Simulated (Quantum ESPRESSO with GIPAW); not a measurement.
# 19F shielding of CaF2 under strain

GIPAW runs (PBEsol, plane-wave PAW from pslibrary 1.0.0 recipes, cutoffs 55 and 330 Ry, one 3×5×3 mesh for all shielding runs; Quantum ESPRESSO with GIPAW, a patched development version; no spin-orbit coupling, no macroscopic shape term) on CaF2, space group Pnma before straining. The cell below is strained equally along all axes, and the atoms are relaxed in pw.x at each strain, zero included.

```
CELL_PARAMETERS angstrom
5.92910 0.00000 0.00000
0.00000 3.56362 0.00000
0.00000 0.00000 6.99178
ATOMIC_POSITIONS crystal
Ca 0.24908 0.75000 0.39155
Ca 0.75092 0.25000 0.60845
Ca 0.74908 0.75000 0.10845
Ca 0.25092 0.25000 0.89155
F 0.85855 0.25000 0.92386
F 0.14145 0.75000 0.07614
F 0.35855 0.25000 0.57614
F 0.64145 0.75000 0.42386
F 0.01795 0.75000 0.66158
F 0.98205 0.25000 0.33842
F 0.51795 0.75000 0.83842
F 0.48205 0.25000 0.16158
```

The cell is a computed entry of the Materials Project; it need not be the form that is stable at ambient conditions.

The bonds are those of F(1) (atom 5; bound to Ca4). One row is withheld.

```csv
strain (%),mean bond (Å),σ_iso Ca (ppm),σ_iso F(1) (ppm),σ_iso F(2) (ppm),span F(1) (ppm)
-2,2.2582,1097.29,163.96,226.63,69.3
-1.5,2.2693,1101.94,166.63,227.20,68.0
-1,2.2808,1106.38,169.45,227.46,66.8
0,2.3052,1114.49,175.71,226.70,64.3
+0.5,2.3171,?,?,?,?
+1,2.3296,1121.71,182.36,224.21,61.9
+2,2.3544,1128.22,189.32,220.95,58.9
```

**Task.** Fit σ_iso of F(1) against strain, judge whether a straight line is enough, and predict the withheld row at +0.5 %.

1. With n = 6: Σx = -1.500, Σy = 1047.43, Σx² = 12.2500, Σxy = -186.315.

2. Slope b = (nΣxy − ΣxΣy)/(nΣx² − (Σx)²) = 6.36 ppm per %, intercept a = (Σy − bΣx)/n = 176.16 ppm.

3. Residuals (run less line), in the order of the table: +0.52, +0.01, -0.35, -0.45, -0.16, +0.44 ppm. They bend in one sense; the largest is 2.1 % of the range of σ, so a quadratic term is needed: σ = 175.68 + 6.368 x + 0.237 x², with residuals of 0.10 ppm or less.

4. At +0.5 % (inside the fitted range) the line gives 179.34 ppm and the parabola 178.92 ppm.

5. The run gives:

```csv
strain (%),mean bond (Å),σ_iso Ca (ppm),σ_iso F(1) (ppm),σ_iso F(2) (ppm),span F(1) (ppm)
+0.5,2.3171,1118.23,178.91,225.65,63.3
```

Prediction less run: the line misses by +0.43 ppm, the parabola by +0.01 ppm. By the parabola, a strain of +1 % changes σ of F(1) by +6.61 ppm and one of −1 % by -6.13 ppm; the mean slope is +6.36 ppm per %, or 2.6 ppm for 0.01 Å of mean bond length. The shift moves the opposite way, scaled by the slope of a reference line. Over the table σ of Ca goes from 1097.29 to 1128.22 ppm. Over the table σ of F(2) goes from 226.63 to 220.95 ppm, not steadily. Zero strain is the database's lattice with relaxed atoms, not this functional's rest cell, and neither cutoff nor mesh was tested for the slopes. The omitted shape term, common to all sites, changes with strain too. This build of gipaw.x prints that it is not audited and that its numbers are no references by themselves. The relaxations ran on cheaper settings and stop at small residual forces, which adds noise that small residuals can't be told from.

Wall times in the study that this comes from, which may hold more runs than are used here (PBEsol, CaF2, 12 atoms, k-mesh 3×5×3), all on 4 MPI ranks of Arm Neoverse V2, shared host:

| program | run | cutoff | runs | wall time |
| --- | --- | --- | --- | --- |
| Quantum ESPRESSO's pw.x | SCF | 55 Ry | 8 | 39 to 95 s each |
| Quantum ESPRESSO's pw.x | relaxation of atoms | 50 Ry | 7 | 4.6 to 7.4 min each |
| Quantum ESPRESSO's gipaw.x | NMR shieldings | 55 Ry | 7 | 7.8 to 9.9 min each |

Each time is that of one step. Some steps read the files of earlier runs, which need not all be listed here.

[Banner, clock, file and message-heading lines were taken out of the pw.x and gipaw.x logs.]

[Logs are printed without paths, hosts, clocks, repeated set-up lines and the standing remarks that a program may print on its own settings, such as how far it seeks lower states.]

[Hosts, paths, dates, database ids (printed as entryN), source tags and the programs' standing remarks are cut or masked in the printed files.]

[This study's Quantum ESPRESSO runs used a patched development version (8.0dev).]
